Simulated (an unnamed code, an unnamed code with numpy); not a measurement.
# N: band edges against volume, part 5 of 5

How does the volume move the gap of N? The cell was relaxed beforehand at this level; its volume lies 30.6 % under that of the starting entry.

unnamed code; DFT LDA, scalar-relativistic, plane waves, PAW.

So far, gap (eV): step 5 (curvature at the band edges, V/V0 1.06) 6.49; step 8 (V/V0 1.03) 6.46; step 11 (V/V0 0.97) 6.33; step 14 (V/V0 0.94) 6.24; step 17 (V/V0 0.9) 6.11.

**18. Another volume, V/V0 0.85**

The next volume of the series.

The cell differs from the one that the last finished run ended in (a 3.348 → 3.324 Å, b 3.348 → 3.324 Å, c 6.781 → 6.498 Å).

input.yaml

```yaml
crystal:
  lattice:
    - [3.3238999962, -2.302e-07, 0.0]
    - [-1.6619497987, 2.8785819515, 0.0]
    - [0.0, 0.0, 6.4978295745]
  atoms:
    - { symbol: "N", position: [0.3333333333, 0.6666666667, 0.3297478716] }
    - { symbol: "N", position: [0.3333333333, 0.6666666667, 0.1702521284] }
    - { symbol: "N", position: [0.6666666667, 0.3333333333, 0.8297478716] }
    - { symbol: "N", position: [0.6666666667, 0.3333333333, 0.6702521284] }
kpoints:
  mp_grid: { grid: [9, 9, 4] }
hamiltonian:
  xc: lda
scf:
  occupations: { method: gaussian, width: 0.02 }
output:
  forces: true
  stress: true
  eigenvalues: true
  write_density: true
  write_potential: true
  elf: true
  volumetric_format: npy
relax:
  adjacent_minimum: "off"
  f_tol: 0.001
  max_steps: 60
  cell: { stress_tol: 0.02, fix: [volume] }
```

Started as:

```console
dft run input.yaml --threads 4 --pin off --max-ram 8192MiB --backend cpu --events-out ev --progress --plain --runs-dir out
```

Numbers of over 12 decimals in the logs are rounded to 6 here.

The program printed:

```text
[...]
Crystal: 4 atoms, lattice volume = 62.172 Å³
Basis set: ecut = 420 eV, 1257 PW (Γ)
Bands: 14, of which v1, the nominal top of the filled ones, is band 10 counted from 1 (9 counted from 0)
Symmetry: 24 space group operations
[...]
k-points: 36 of 324
[...]
--- Relaxed structure (11 steps of the walk, 11 accepted, 4 SCFs on fresh bases) ---
[...]
cell:  # Å, volume = 62.1720 Å³
    - [3.268005, -2.2635219197915205e-7, 0]
    - [-1.634002, 2.830176, 0]
    - [0, 0, 6.722004]
  atoms:
    - { symbol: N, position: [0.333333, 0.666667, 0.331353] }
    - { symbol: N, position: [0.333333, 0.666667, 0.168647] }
    - { symbol: N, position: [0.666667, 0.333333, 0.831353] }
    - { symbol: N, position: [0.666667, 0.333333, 0.668647] }
[key lines of the parts left out:]
SCF converged after 4 iterations
Free energy (F): -1494.467994 eV
Fermi energy:    -0.151677 eV
P = ⅓ Tr σ = 1.3092 GPa (13.092 kbar)
```

Wall time 5.3 s (4 threads of Arm Neoverse V2, shared host); peak memory 0.4 GiB; 19 s of CPU time.

The relaxation ends with a largest force component of 4.7e-4 eV/Å.

**19. Bands over the whole zone, V/V0 0.85**

input.yaml

```yaml
crystal:
  lattice:
    - [3.2680051366, -2.264e-07, 0.0]
    - [-1.6340023723, 2.8301755812, 0.0]
    - [0.0, 0.0, 6.722003798]
  atoms:
    - { symbol: "N", position: [0.3333333333, 0.6666666667, 0.3313525834] }
    - { symbol: "N", position: [0.3333333333, 0.6666666667, 0.1686474166] }
    - { symbol: "N", position: [0.6666666667, 0.3333333333, 0.8313525834] }
    - { symbol: "N", position: [0.6666666667, 0.3333333333, 0.6686474166] }
kpoints:
  mp_grid: { grid: [9, 9, 4] }
  band_path:
    path:
      - [[0.0, 0.0, 0.0], [0.5, 0.0, 0.0], [0.33333333, 0.33333333, 0.0], [0.0, 0.0, 0.0], [0.0, 0.0, 0.5], [0.5, 0.0, 0.5], [0.33333333, 0.33333333, 0.5], [0.0, 0.0, 0.5]]
      - [[0.5, 0.0, 0.5], [0.5, 0.0, 0.0]]
      - [[0.33333333, 0.33333333, 0.5], [0.33333333, 0.33333333, 0.0]]
    npoints: 8
hamiltonian:
  xc: lda
scf:
  occupations: { method: gaussian, width: 0.01 }
  n_extra_bands: 10
output:
  eigenvalues: true
  boltztrap: { nscf_kmesh: [18, 18, 6] }
checkpoint:
  read: start.run
  write: ck
  compress: false
  write_wavefunctions: false
  write_every: 100000
```

The program printed:

```text
[...]
Crystal: 4 atoms, lattice volume = 62.172 Å³
Basis set: ecut = 420 eV, 1235 PW (Γ)
Bands: 20, of which v1, the nominal top of the filled ones, is band 10 counted from 1 (9 counted from 0)
Symmetry: 24 space group operations
[...]
k-points: 36 of 324
[...]
--- Band table (eV; the first three rows and the last of 36) ---
  k-point 0: bands = [... 6 lower, -4.9355, -4.8008, -4.8008, -3.1593, 4.8657, 4.8657, 5.4055, 5.4055, ... 6 higher]
  k-point 1: bands = [... 6 lower, -4.9166, -4.8211, -4.8211, -3.4063, 4.9415, 4.9415, 5.3221, 5.3221, ... 6 higher]
  k-point 2: bands = [... 6 lower, -4.8692, -4.8692, -4.0699, -4.0699, 5.1292, 5.1292, 5.1292, 5.1292, ... 6 higher]
  k-point 35: bands = [... 6 lower, -5.6939, -5.6939, -3.8220, -3.8220, 3.7700, 3.7700, 4.0658, 4.0658, ... 6 higher]
[key lines of the parts left out:]
SCF converged after 2 iterations
Free energy (F): -1494.467994 eV
Fermi energy:    -0.151677 eV
```

Wall time 1.6 s (4 threads); peak memory 0.38 GiB.

**20. Curvature at the band edges, V/V0 0.85**

input.yaml, the sections that differ from step 19:

```yaml
kpoints:
  mp_grid: { grid: [9, 9, 4] }
output:
  eigenvalues: true
  eigenstates:
    kpoints:
      - [0.0, -0.5, 0.0]
      - [0.004160953, -0.502080476, 0.0]
      - [0.0, -0.496396509, 0.0]
      - [0.0, -0.5, 0.008558721]
      - [0.002942238, -0.498923066, 0.0]
      - [0.002942239, -0.504019172, 0.0]
      - [0.002942238, -0.501471119, 0.00605193]
      - [0.002942238, -0.501471119, -0.00605193]
      [... 98 more points cut here ...]
# crystal, hamiltonian, scf, checkpoint: as in step 19
```

The program printed:

```text
[...]
Crystal: 4 atoms, lattice volume = 62.172 Å³
Basis set: ecut = 420 eV, 1235 PW (Γ)
Bands: 20, of which v1, the nominal top of the filled ones, is band 10 counted from 1 (9 counted from 0)
Symmetry: 24 space group operations
[...]
k-points: 36 of 324
[...]
--- Band table (eV; the first three rows and the last of 36) ---
  k-point 0: bands = [... 6 lower, -4.9355, -4.8008, -4.8008, -3.1593, 4.8657, 4.8657, 5.4055, 5.4055, ... 6 higher]
  k-point 1: bands = [... 6 lower, -4.9166, -4.8211, -4.8211, -3.4063, 4.9415, 4.9415, 5.3221, 5.3221, ... 6 higher]
  k-point 2: bands = [... 6 lower, -4.8692, -4.8692, -4.0699, -4.0699, 5.1292, 5.1292, 5.1292, 5.1292, ... 6 higher]
  k-point 35: bands = [... 6 lower, -5.6939, -5.6939, -3.8220, -3.8220, 3.7700, 3.7700, 4.0658, 4.0658, ... 6 higher]
[key lines of the parts left out:]
SCF converged after 2 iterations
Free energy (F): -1494.467994 eV
Fermi energy:    -0.151677 eV
```

Elapsed: 1.2 s, on 4 threads; peak memory 0.37 GiB.

At V/V0 = 0.85 the gap is 5.93 eV, from Γ–M at 0.33 to M, against 6.11 eV (k = (0.06, 0.11, 0) to M) at 0.9.

**21. The series**

This step: DFT LDA, scalar-relativistic, plane waves, PAW (unnamed code with numpy post-processing).

Series, by row:

| V/V0 | pressure (GPa) | gap (eV) | VBM | CBM | electron conductivity mass (m_e) | hole conductivity mass (m_e) |
| --- | --- | --- | --- | --- | --- | --- |
| 1.06 | -0.19 | 6.489 | Γ | K | 1.79 | 2.7 |
| 1.03 | -0.11 | 6.462 | Γ | M | 1.61 | 2.5 |
| 0.97 | 0.14 | 6.326 | Γ-M 0.23 | M | 1.49 | 2.45 |
| 0.94 | 0.35 | 6.236 | Γ-M 0.25 | M | 1.75 | 2.39 |
| 0.9 | 0.69 | 6.112 | general | M | 1.5 | 2.33 |
| 0.85 | 1.31 | 5.932 | Γ-M 0.33 | M | 1.33 | 2.23 |

The gap by pressure:

| pressure (GPa) | gap (eV) |
| --- | --- |
| -0.190 | 6.49 |
| -0.110 | 6.46 |
| 0.140 | 6.33 |
| 0.350 | 6.24 |
| 0.690 | 6.11 |
| 1.310 | 5.93 |

**22. What came out**

```json
{"V/V0, first and last": "1.06 and 0.85", "pressure (GPa), first and last": "-0.19 and 1.31", "gap (eV), first and last": "6.489 and 5.932", "VBM, first and last": "Γ and Γ-M 0.33", "CBM, first and last": "K and M", "electron conductivity mass (m_e), first and last": "1.79 and 1.33", "hole conductivity mass (m_e), first and last": "2.7 and 2.23"}
```

What this shows: The conduction-band minimum moves to another point within the series. The gap narrows with pressure over the whole range. A real crystal may change phase within this range. Semilocal functionals usually give gaps that are too small, and light masses that are too light along with them.

[Launcher and loader lines and one remark on files are left out of these logs.]

[Logs are printed without paths, hosts, clocks, repeated set-up lines and the standing remarks that a program may print on its own settings, such as how far it seeks lower states.]

[Hosts, paths, dates, database ids (printed as entryN), source tags and the programs' standing remarks are cut or masked in the printed files.]
